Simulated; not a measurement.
## Molecular dynamics of amorphous poly(vinylidene fluoride) (as short chains C8F6H12) at 500 K (78 atoms)

How do the atoms of amorphous poly(vinylidene fluoride) (as short chains C8F6H12) at 500 K (78 atoms) move, and what local order do they keep?

Main program and level: unnamed code; Kohn-Sham DFT, PBE+D3(BJ), PAW (set soft_2), plane waves.

## 1. The starting structure

The cell holds 78 atoms: 24 C, 18 F and 36 H. Cell: a = 9.169 Å, b = 9.169 Å, c = 9.169 Å, α = 90.0°, β = 90.0°, γ = 90.0°. 3 poly(vinylidene fluoride) chains of 3 units with methyl end groups placed at random, at 1.44 g/cm³; overlaps pushed apart, then 20 ps at 800 K with MMFF94 bonds, angles, torsions, charges and radii (Halgren, J. Comput. Chem. 17, 490 (1996)) in harmonic and 12-6 forms. Snapshot after 30 ps at 500 K and fixed volume.

What the set-up can't give: The network of contacts between molecules at the start is that of the classical potential that made the cell. The density was typed from a rule of thumb and may lie off the real one at this temperature. Only the Γ point is sampled, in a cell whose shortest periodic width is 9 Å.

## 2. Dynamics at 500 K

A Nosé–Hoover thermostat steers the temperature while disturbing the dynamics little. The time step is 0.5 fs, short enough for the stretching of bonds to hydrogen.

Input file input.yaml:

```yaml
crystal:
  lattice:
    - [9.16861, 0.0, 0.0]
    - [0.0, 9.16861, 0.0]
    - [0.0, 0.0, 9.16861]
  atoms:
    - { symbol: C, position: [0.19551, 0.61423, 0.1719] }
    - { symbol: C, position: [0.13047, 0.461, 0.19125] }
    - { symbol: C, position: [0.22174, 0.33361, 0.19519] }
    - { symbol: F, position: [0.30285, 0.32141, 0.06092] }
    - { symbol: F, position: [0.32484, 0.34055, 0.30408] }
    - { symbol: C, position: [0.16239, 0.17628, 0.18957] }
    - { symbol: C, position: [0.0657, 0.16327, 0.32306] }
    - { symbol: F, position: [0.96491, 0.27107, 0.32363] }
    - { symbol: F, position: [0.1556, 0.17391, 0.44423] }
    - { symbol: C, position: [0.99969, 0.01335, 0.33546] }
    - { symbol: C, position: [0.88488, 0.0103, 0.4546] }
    - { symbol: F, position: [0.83205, 0.87386, 0.45425] }
    - { symbol: F, position: [0.77431, 0.09867, 0.41254] }
    - { symbol: C, position: [0.93663, 0.0426, 0.60075] }
    - { symbol: H, position: [0.11593, 0.69162, 0.15286] }
    - { symbol: H, position: [0.25782, 0.64262, 0.26525] }
    - { symbol: H, position: [0.268, 0.63469, 0.0781] }
    - { symbol: H, position: [0.04949, 0.43479, 0.10799] }
    - { symbol: H, position: [0.06252, 0.48345, 0.2889] }
    - { symbol: H, position: [0.09189, 0.17292, 0.09642] }
    - { symbol: H, position: [0.24892, 0.09457, 0.18872] }
    - { symbol: H, position: [0.10225, 0.93898, 0.35887] }
    - { symbol: H, position: [0.95058, 0.99198, 0.23075] }
    - { symbol: H, position: [0.03632, 0.99152, 0.64026] }
    - { symbol: H, position: [0.85188, 0.00397, 0.67076] }
    - { symbol: H, position: [0.96148, 0.15366, 0.61893] }
    - { symbol: C, position: [0.90592, 0.45473, 0.58951] }
    - { symbol: C, position: [0.9385, 0.54675, 0.71498] }
    - { symbol: C, position: [0.08199, 0.50373, 0.79433] }
    - { symbol: F, position: [0.10025, 0.5951, 0.90558] }
    - { symbol: F, position: [0.07994, 0.36965, 0.85361] }
    - { symbol: C, position: [0.22715, 0.51268, 0.71113] }
    - { symbol: C, position: [0.25312, 0.66242, 0.65203] }
    - { symbol: F, position: [0.24776, 0.7674, 0.75641] }
    - { symbol: F, position: [0.15668, 0.69446, 0.54633] }
    - { symbol: C, position: [0.39824, 0.66025, 0.56427] }
    - { symbol: C, position: [0.43867, 0.8084, 0.49624] }
    - { symbol: F, position: [0.33045, 0.86058, 0.41467] }
    - { symbol: F, position: [0.5591, 0.80816, 0.40642] }
    - { symbol: C, position: [0.46731, 0.91655, 0.62123] }
    - { symbol: H, position: [0.82178, 0.51212, 0.52538] }
    - { symbol: H, position: [0.86844, 0.35216, 0.62454] }
    - { symbol: H, position: [0.9947, 0.43113, 0.51302] }
    - { symbol: H, position: [0.84808, 0.53578, 0.79461] }
    - { symbol: H, position: [0.93951, 0.66737, 0.68928] }
    - { symbol: H, position: [0.31448, 0.47126, 0.78741] }
    - { symbol: H, position: [0.2267, 0.44745, 0.61086] }
    - { symbol: H, position: [0.38677, 0.57155, 0.48416] }
    - { symbol: H, position: [0.49797, 0.64618, 0.62648] }
    - { symbol: H, position: [0.52637, 0.00382, 0.57595] }
    - { symbol: H, position: [0.36345, 0.94983, 0.66351] }
    - { symbol: H, position: [0.52673, 0.85814, 0.71119] }
    - { symbol: C, position: [0.65471, 0.29392, 0.79721] }
    - { symbol: C, position: [0.57723, 0.21261, 0.91015] }
    - { symbol: C, position: [0.65112, 0.07488, 0.97037] }
    - { symbol: F, position: [0.7683, 0.12894, 0.05052] }
    - { symbol: F, position: [0.71776, 0.99872, 0.86815] }
    - { symbol: C, position: [0.54196, 0.99006, 0.06093] }
    - { symbol: C, position: [0.5547, 0.82456, 0.06224] }
    - { symbol: F, position: [0.46207, 0.76857, 0.16513] }
    - { symbol: F, position: [0.51834, 0.76786, 0.93549] }
    - { symbol: C, position: [0.69682, 0.77164, 0.12246] }
    - { symbol: C, position: [0.71, 0.60915, 0.12303] }
    - { symbol: F, position: [0.83702, 0.57405, 0.18954] }
    - { symbol: F, position: [0.72781, 0.56209, 0.98445] }
    - { symbol: C, position: [0.58903, 0.51686, 0.19728] }
    - { symbol: H, position: [0.76142, 0.32056, 0.84716] }
    - { symbol: H, position: [0.6796, 0.21661, 0.7144] }
    - { symbol: H, position: [0.58727, 0.38592, 0.76582] }
    - { symbol: H, position: [0.57354, 0.29596, 0.00085] }
    - { symbol: H, position: [0.46588, 0.18698, 0.87549] }
    - { symbol: H, position: [0.43182, 0.00561, 0.02162] }
    - { symbol: H, position: [0.54295, 0.03497, 0.17611] }
    - { symbol: H, position: [0.78429, 0.80792, 0.0382] }
    - { symbol: H, position: [0.71319, 0.84233, 0.22135] }
    - { symbol: H, position: [0.62516, 0.39755, 0.20955] }
    - { symbol: H, position: [0.48689, 0.53461, 0.13527] }
    - { symbol: H, position: [0.56763, 0.56882, 0.30582] }
kpoints:
  mp_grid: { grid: [1, 1, 1] }
hamiltonian:
  xc: pbe
  dispersion: d3bj
scf:
  occupations: { method: fermi_dirac, width: 0.05 }
output:
  forces: true
md:
  timestep: 0.5
  n_steps: 200
  ensemble: nvt_nose_hoover
  temperature: 500
  initial_velocities: maxwell_boltzmann
  seed: 5327
```

On the command line:

```
$ dft run input.yaml --threads 4 --pin off --max-ram 8192MiB --backend cpu --events-out ev --progress --plain --runs-dir out
```

Numbers of over 12 decimals in the logs are rounded to 6 here.

The program printed:

```text
Warning: md: disabling space-group detection — thermal motion breaks the input geometry's symmetry, so no spatial operation reduces the k-mesh or symmetrises the density; time reversal is kept, so that k and −k are solved as one point where they differ and the mesh holds both, and exact exchange and, on two spinor components, a DFT+U term hold to it where the run has them: [...]
Engine: dft, aarch64-unknown-linux-gnu
Pseudopotentials: kind: paw
Pseudopotential: C, paw, valence charge 4, recommended cutoff 420 eV (normal), C.paw
Pseudopotential: F, paw, valence charge 7, recommended cutoff 420 eV (normal), F.paw
Pseudopotential: H, paw, valence charge 1, recommended cutoff 420 eV (normal), H.paw
[... 5 lines on functional and potentials left out ...]
Crystal: 78 atoms, lattice volume = 770.745 Å³
Basis set: ecut = 420 eV, 15155 PW (Γ), exchange–correlation on 128×128×128 points (8 copies of the dense FFT grid, shifted against one another)
Bands: 207, of which v1, the nominal top of the filled ones, is band 129 counted from 1 (128 counted from 0)
Symmetry: 1 space group operations
k-points: 1
[... 7 lines on functional and potentials left out ...]
Initial density: superposition of atomic densities (neutral atoms: chi_scale 0, normalization atom), corrected by the library's trained network
Initial wavefunctions: pseudopotential atomic-orbital guess
Functional: x = pbe(κ = 0.804, μ = 0.219515), c = pbe(β = 0.066725)
SCF iter   1: F=—  HF=-21144.335933 eV  |F-HF|=—  |Δ(HF+E_count)|=         —  Δρ=5.51e-3  dr2=3.29e-1  ethr=1.77e-3  ⟨swp⟩=6.0  Hψ=913  notcnv=0  defer=11
preconditioner: auto → Resta (q_TF=auto, 2.273 Å⁻¹)  ε∞=2.5  [insulator: Δε(μ)=6.066 eV  Ē_g=17.149 eV  σ=0.050 eV  W_gap=1.00  n_scr=170 (ndim 8)  ℏωp=20.8 eV  f_vac=0.269  D(μ)=0.00/eV (n_scr^D=0)  ε∞_Penn≈2.5]
SCF iter   2: F=—  HF=-21144.263797 eV  |F-HF|=—  |Δ(HF+E_count)|=   7.21e-2  Δρ=2.64e-3  dr2=6.12e-2  ethr=1.28e-4  ⟨swp⟩=3.0  Hψ=372  notcnv=0  defer=74
SCF iter   3: F=—  HF=-21144.252536 eV  |F-HF|=—  |Δ(HF+E_count)|=   1.13e-2  Δρ=1.18e-3  dr2=1.41e-2  ethr=2.37e-5  ⟨swp⟩=2.0  Hψ=256  notcnv=0  defer=74
SCF iter   4: F=—  HF=-21144.249623 eV  |F-HF|=—  |Δ(HF+E_count)|=   2.91e-3  Δρ=4.13e-4  dr2=1.40e-3  ethr=5.45e-6  ⟨swp⟩=2.0  Hψ=256  notcnv=0  defer=74
SCF iter   5: F=—  HF=-21144.249414 eV  |F-HF|=—  |Δ(HF+E_count)|=   2.10e-4  Δρ=1.43e-4  dr2=1.74e-4  ethr=5.44e-7  ⟨swp⟩=2.0  Hψ=252  notcnv=0  defer=74
SCF iter   6: F=—  HF=-21144.249374 eV  |F-HF|=—  |Δ(HF+E_count)|=   3.98e-5  Δρ=6.96e-5  dr2=2.72e-5  ethr=6.75e-8  ⟨swp⟩=2.0  Hψ=262  notcnv=0  defer=74
SCF iter   7: F=—  HF=-21144.250503 eV  |F-HF|=—  |Δ(HF+E_count)|=   1.13e-3  Δρ=2.45e-5  dr2=3.48e-6  ethr=1.05e-8  ⟨swp⟩=2.0  Hψ=336  notcnv=0  defer=74
SCF iter   8: F=—  HF=-21144.250501 eV  |F-HF|=—  |Δ(HF+E_count)|=   1.70e-6  Δρ=7.27e-6  dr2=4.34e-7  ethr=1.35e-9  ⟨swp⟩=2.0  Hψ=262  notcnv=0  defer=74
SCF iter   9: F=-21144.250501 eV  HF=-21144.250501 eV  |F-HF|=6.29e-8  |Δ(HF+E_count)|=   3.49e-7  Δρ=2.35e-6  dr2=4.53e-8  ethr=3.02e-11  ⟨swp⟩=5.0  Hψ=600  notcnv=0
SCF 1 converged in 9 iterations: F = -21144.250501 eV  dr2 = 4.53e-8
  greatest PAW one-centre occupation: 0.935 electrons in one spin orbital (limit 2), on the F atom at site 59 (counted from 0), in its partial waves of l = 0
md step     0: t =     0.00 fs  T =   500.0 K  F+E_penalty+E_count = -21144.25050103 eV  E_kin = 4.976510 eV  conserved = -21139.27399107 eV  (9 SCF iters)
[... from here on, the SCF cycles and remarks between the steps are left out ...]
md step     1: t =     0.50 fs  T =   497.9 K  F+E_penalty+E_count = -21144.22856735 eV  E_kin = 4.955597 eV  conserved = -21139.27297043 eV  (8 SCF iters)
md step     2: t =     1.00 fs  T =   496.0 K  F+E_penalty+E_count = -21144.20900878 eV  E_kin = 4.936694 eV  conserved = -21139.27231570 eV  (8 SCF iters)
md step     3: t =     1.50 fs  T =   495.3 K  F+E_penalty+E_count = -21144.20212764 eV  E_kin = 4.930093 eV  conserved = -21139.27203873 eV  (8 SCF iters)
md step     4: t =     2.00 fs  T =   496.4 K  F+E_penalty+E_count = -21144.21253615 eV  E_kin = 4.940501 eV  conserved = -21139.27204490 eV  (8 SCF iters)
md step     5: t =     2.50 fs  T =   499.1 K  F+E_penalty+E_count = -21144.24027473 eV  E_kin = 4.967997 eV  conserved = -21139.27229416 eV  (4 SCF iters)
md step     6: t =     3.00 fs  T =   503.2 K  F+E_penalty+E_count = -21144.28144201 eV  E_kin = 5.008705 eV  conserved = -21139.27276080 eV  (4 SCF iters)
md step     7: t =     3.50 fs  T =   507.9 K  F+E_penalty+E_count = -21144.32878564 eV  E_kin = 5.055497 eV  conserved = -21139.27331845 eV  (4 SCF iters)
md step     8: t =     4.00 fs  T =   512.4 K  F+E_penalty+E_count = -21144.37369049 eV  E_kin = 5.099953 eV  conserved = -21139.27376912 eV  (3 SCF iters)
md step     9: t =     4.50 fs  T =   515.9 K  F+E_penalty+E_count = -21144.40903250 eV  E_kin = 5.135029 eV  conserved = -21139.27403040 eV  (4 SCF iters)
md step    10: t =     5.00 fs  T =   518.1 K  F+E_penalty+E_count = -21144.43040947 eV  E_kin = 5.156211 eV  conserved = -21139.27421233 eV  (8 SCF iters)
md step    11: t =     5.50 fs  T =   518.5 K  F+E_penalty+E_count = -21144.43489036 eV  E_kin = 5.160499 eV  conserved = -21139.27438418 eV  (4 SCF iters)
md step    12: t =     6.00 fs  T =   517.0 K  F+E_penalty+E_count = -21144.42045168 eV  E_kin = 5.146113 eV  conserved = -21139.27430027 eV  (4 SCF iters)
md step    13: t =     6.50 fs  T =   514.0 K  F+E_penalty+E_count = -21144.38946057 eV  E_kin = 5.115784 eV  conserved = -21139.27359835 eV  (4 SCF iters)
md step    14: t =     7.00 fs  T =   510.5 K  F+E_penalty+E_count = -21144.35323828 eV  E_kin = 5.080711 eV  conserved = -21139.27240216 eV  (4 SCF iters)
md step    15: t =     7.50 fs  T =   508.2 K  F+E_penalty+E_count = -21144.32965297 eV  E_kin = 5.057960 eV  conserved = -21139.27151600 eV  (4 SCF iters)
md step    16: t =     8.00 fs  T =   508.3 K  F+E_penalty+E_count = -21144.33143921 eV  E_kin = 5.059460 eV  conserved = -21139.27174617 eV  (4 SCF iters)
md step    17: t =     8.50 fs  T =   510.5 K  F+E_penalty+E_count = -21144.35477808 eV  E_kin = 5.081414 eV  conserved = -21139.27307108 eV  (4 SCF iters)
md step    18: t =     9.00 fs  T =   512.9 K  F+E_penalty+E_count = -21144.37966435 eV  E_kin = 5.104658 eV  conserved = -21139.27464696 eV  (4 SCF iters)
md step    19: t =     9.50 fs  T =   513.0 K  F+E_penalty+E_count = -21144.38212538 eV  E_kin = 5.106157 eV  conserved = -21139.27553634 eV  (4 SCF iters)
md step    20: t =    10.00 fs  T =   509.6 K  F+E_penalty+E_count = -21144.34812673 eV  E_kin = 5.072285 eV  conserved = -21139.27533018 eV  (8 SCF iters)
md step    21: t =    10.50 fs  T =   502.9 K  F+E_penalty+E_count = -21144.27992729 eV  E_kin = 5.005048 eV  conserved = -21139.27428496 eV  (4 SCF iters)
md step    22: t =    11.00 fs  T =   494.2 K  F+E_penalty+E_count = -21144.19253456 eV  E_kin = 4.918797 eV  conserved = -21139.27306059 eV  (4 SCF iters)
md step    23: t =    11.50 fs  T =   485.4 K  F+E_penalty+E_count = -21144.10405771 eV  E_kin = 4.831051 eV  conserved = -21139.27225053 eV  (4 SCF iters)
[...]
md step   193: t =    96.50 fs  T =   478.1 K  F+E_penalty+E_count = -21143.90055208 eV  E_kin = 4.758787 eV  conserved = -21139.27233797 eV  (4 SCF iters)
md step   194: t =    97.00 fs  T =   474.3 K  F+E_penalty+E_count = -21143.86026428 eV  E_kin = 4.721007 eV  conserved = -21139.27102518 eV  (4 SCF iters)
md step   195: t =    97.50 fs  T =   473.3 K  F+E_penalty+E_count = -21143.84804815 eV  E_kin = 4.710658 eV  conserved = -21139.27036541 eV  (4 SCF iters)
md step   196: t =    98.00 fs  T =   476.1 K  F+E_penalty+E_count = -21143.87473810 eV  E_kin = 4.738689 eV  conserved = -21139.27025384 eV  (4 SCF iters)
md step   197: t =    98.50 fs  T =   483.0 K  F+E_penalty+E_count = -21143.94195222 eV  E_kin = 4.806849 eV  conserved = -21139.27056915 eV  (4 SCF iters)
md step   198: t =    99.00 fs  T =   493.2 K  F+E_penalty+E_count = -21144.04368536 eV  E_kin = 4.909083 eV  conserved = -21139.27136676 eV  (4 SCF iters)
md step   199: t =    99.50 fs  T =   505.5 K  F+E_penalty+E_count = -21144.16584438 eV  E_kin = 5.031237 eV  conserved = -21139.27271209 eV  (4 SCF iters)
md step   200: t =   100.00 fs  T =   517.5 K  F+E_penalty+E_count = -21144.28584776 eV  E_kin = 5.150895 eV  conserved = -21139.27443689 eV  (8 SCF iters)
SCF converged after 8 iterations
Free energy (F): -21144.285848 eV
Harris-Foulkes:  -21144.285848 eV  (|F-HF|=4.58e-10)
Internal energy: -21144.285848 eV  (E = F + TS)
E sigma→0 (E₀):  -21144.285848 eV
Fermi energy:    1.807881 eV
--- Per-component energies (eV) ---
  E_band       = -2232.723454
  E_kinetic    = 6372.268764
  E_local      = -24158.404683  (includes V_loc(G=0)·N_el)
  E_nonlocal   = 2023.979450
  E_hartree    = 9286.199212
  E_xc         = -2902.834188
  E_vxc        = -3673.073940  (∫ρ·V_xc dr)
  E_paw        = -6007.636352  (= ΣΔE_a)
  E_vpaw       = -1369.878413  (= ΣTr[D̂ρ^β])
  E_aug_tail   = -0.012304  (compensation charges beyond the density's cutoff)
  E_ewald      = -5754.052800
  E_disp       = -3.792946  (pairwise vdW)
  E_smearing   = -0.000000  (= −TS)
  E_closure    = 0.000000  (closes the sum)
  Σ components = -21144.285848   (vs F -21144.285848, Δ=0.00e0)
--- Forces (eV/Å), atoms counted from 1 ---
  atom   1  C      1.07831830    -1.87398454     0.55620769
  atom   2  C     -1.57935732     2.04147125     1.05612269
  atom   3  C      1.22066975    -0.99265951     0.45983961
  atom   4  F     -0.34291797    -0.23853066    -0.48461025
  atom   5  F     -0.91386407    -0.21124340    -0.22128208
  atom   6  C      0.83107317     1.45489301     1.53090582
  atom   7  C     -0.73666014     3.57980587    -0.40885111
  atom   8  F      0.73000237    -1.45807601     0.57507821
  atom   9  F     -0.72222128    -0.53087494    -1.17292715
  atom  10  C      1.18973504    -2.40873239     1.53069774
  atom  11  C     -0.29890232     1.44200642    -0.80802906
  atom  12  F      0.05709127     0.12552089     0.07263215
  atom  13  F     -0.76088749     0.25194235     0.03277687
  atom  14  C     -0.80813947    -0.51860062     0.28651133
[...]
atom  77  H      0.27154001    -0.24510319    -0.14002258
  atom  78  H      0.36870293    -0.28137320     0.49154086
  max |Σ_I F_I| component: 6.26e-5 eV/Å
--- MD trajectory: 200 steps, t = 0.0 → 100.0 fs ---
  final state: T = 517.5 K   F+E_penalty+E_count = -21144.28584776 eV   E_kin = 5.150895 eV
  conserved energy: peak-to-peak 8.001e-3 eV (1.026e-4 eV/atom) over 100.0 fs
```

Run time: 6.7 min. Hardware: 4 threads of Arm Neoverse V1, shared host; peak memory 0.83 GiB; 25 min of CPU time.

In the SCF lines HF is the Harris–Foulkes energy and dr2 the Hartree energy of the density residual, in eV; the loop may stop once dr2 is under the threshold and the program's other checks hold. Hψ counts applications of the Hamiltonian.

The program notes that it switched symmetry off.

The trajectory, sampled:

```tsv
time (fs)	T (K)	potential (meV/atom)	conserved (meV/atom)
0.0	500	0.0	0.00
6.5	514	-1.8	0.01
13.5	462	4.9	0.01
20.0	453	6.0	-0.01
26.5	493	1.1	0.01
33.5	494	1.0	0.04
40.0	497	0.7	0.02
46.5	496	0.9	-0.01
53.5	497	0.8	-0.01
60.0	465	5.1	0.04
66.5	457	6.3	0.04
73.5	532	-3.2	0.00
80.0	532	-2.9	0.00
86.5	511	-0.1	0.03
93.5	466	6.0	0.05
100.0	518	-0.5	-0.01
```

Mean square displacement from the first frame to the last: C 0.17 Å², F 0.24 Å², H 0.46 Å².

The mean square displacement by time lag:

```tsv
time lag (fs)	C (Å²)	F (Å²)	H (Å²)
0.5	2.9e-5	2.0e-5	2.6e-4
2.5	7.0e-4	4.9e-4	0.00614
4.5	0.00216	0.00158	0.0175
6.5	0.00423	0.00322	0.0310
8.5	0.00670	0.00539	0.0445
10.5	0.00941	0.00803	0.0580
12.5	0.0122	0.0111	0.0717
14.5	0.0149	0.0146	0.0840
17.0	0.0180	0.0193	0.0943
19.0	0.0202	0.0234	0.0988
21.0	0.0223	0.0276	0.103
23.0	0.0245	0.0321	0.110
25.0	0.0267	0.0368	0.121
27.0	0.0292	0.0416	0.134
29.0	0.0319	0.0464	0.148
31.0	0.0348	0.0513	0.162
33.5	0.0389	0.0575	0.182
35.5	0.0425	0.0625	0.199
37.5	0.0461	0.0675	0.214
39.5	0.0499	0.0725	0.225
41.5	0.0537	0.0775	0.234
43.5	0.0575	0.0825	0.243
45.5	0.0614	0.0875	0.253
47.5	0.0653	0.0926	0.265
50.0	0.0703	0.0988	0.281
```

The drift taken off is the plain mean over atoms, not the centre of mass, so with hydrogen in the cell the heavy atoms' values at short lags are too large.

Over the second half of 100 fs the temperature averages 495 K with swings of 28 K r.m.s. The conserved energy stays within 0.10 meV/atom, peak to peak. From first frame to last H has the largest mean square displacement, 0.46 Å² at the end; the farthest move is 1.17 Å. The run spans 0.10 ps, too short for its means to be equilibrium values.

## 3. Local order late in the run

The g(r) is a mean over the second half; what follows it is taken at the last frame.

Density 1.44 g/cm³, 9.881 Å³ an atom.

Mean of 14 frames. g(r), total and by pair (bins of 0.2 Å):

```tsv
r (Å)	total	H-H	H-C	H-F	C-C	C-F	F-F
1.00	1.66	0.00	5.85	0.00	0.00	0.00	0.00
1.20	1.35	0.00	4.75	0.00	0.00	0.03	0.00
1.40	1.14	0.00	0.00	0.00	2.29	6.50	0.00
1.60	0.83	0.71	0.00	0.00	7.11	0.00	0.00
1.80	0.73	3.33	0.00	0.07	0.05	0.00	0.00
2.00	0.50	0.46	1.12	0.35	0.00	0.00	0.16
2.20	1.41	0.49	2.87	1.00	0.00	0.74	3.07
2.40	1.16	0.90	0.18	1.81	0.11	3.57	0.25
2.60	1.16	1.03	0.35	2.59	2.05	0.36	0.73
2.80	0.93	0.78	0.96	1.37	0.59	0.72	0.79
3.00	1.04	1.04	1.09	0.99	0.01	1.64	1.19
3.20	0.98	0.81	0.86	1.46	0.50	1.17	0.72
3.40	0.87	0.76	0.78	1.38	0.33	0.88	0.67
3.60	0.75	0.69	0.81	0.85	0.20	0.88	0.84
3.80	0.85	0.90	0.78	0.87	0.55	1.10	0.72
4.00	0.89	0.91	0.91	0.86	1.09	0.84	0.48
4.20	0.95	0.93	1.07	0.82	1.08	0.68	1.52
4.40	0.96	1.12	1.01	0.82	0.80	0.86	1.28
```

Bonds by pair of elements; cutoffs follow the first minimum of g(r), held within bounds set by covalent radii, and pairs that aren't listed don't count as bonded:

```tsv
pair A-B	cutoff (Å)	bonds	mean length (Å)	spread (Å)	shortest (Å)	B about A	A about B
H-C	1.34	36	1.09	0.03	1.02	1	1.5
C-C	1.85	21	1.54	0.05	1.45	1.75	1.75
C-F	1.62	18	1.41	0.041	1.33	0.75	1
```

How many atoms have how many bonded neighbours:

```tsv
element	mean	1	4
C	4	0	24
F	1	18	0
H	1	36	0
```

Bond angles, per cent of each kind in bins of 5°:

```tsv
angle (°)	C-C-H	C-C-F	H-C-H	C-C-C
90–95	0.0	0.0	3.7	0.0
95–100	1.8	5.6	7.4	0.0
100–105	24.1	11.1	29.6	0.0
105–110	37.0	41.7	25.9	5.6
110–115	24.1	36.1	25.9	27.8
115–120	11.1	5.6	7.4	33.3
120–125	1.8	0.0	0.0	33.3
```

Bond angles (no mean is given where the spread exceeds 20°):

```tsv
angle	count	mean (°)	spread (°)
C-C-H	54	109	5
C-C-F	36	108	4.6
H-C-H	27	107	5.8
C-C-C	18	117	4.3
F-C-F	9	104	3
```

With the cutoffs above, all C atoms have 4, all F atoms have 1 and all H atoms have 1 bonded neighbour. The C-C-H angle averages 109° with a spread of 5°.

(Part 1 of 2 ends here.)

[Logs are printed without paths, hosts, clocks, repeated set-up lines and the standing remarks that a program may print on its own settings, such as how far it seeks lower states.]

[Hosts, paths, dates, database ids (printed as entryN), source tags and the programs' standing remarks are cut or masked in the printed files.]

[The MMFF94 radii named for the starting cell were scaled by 0.96; in molecules described by MMFF94, hydrogen bound to N, O or S took a small fixed 12-6 site in their place.]
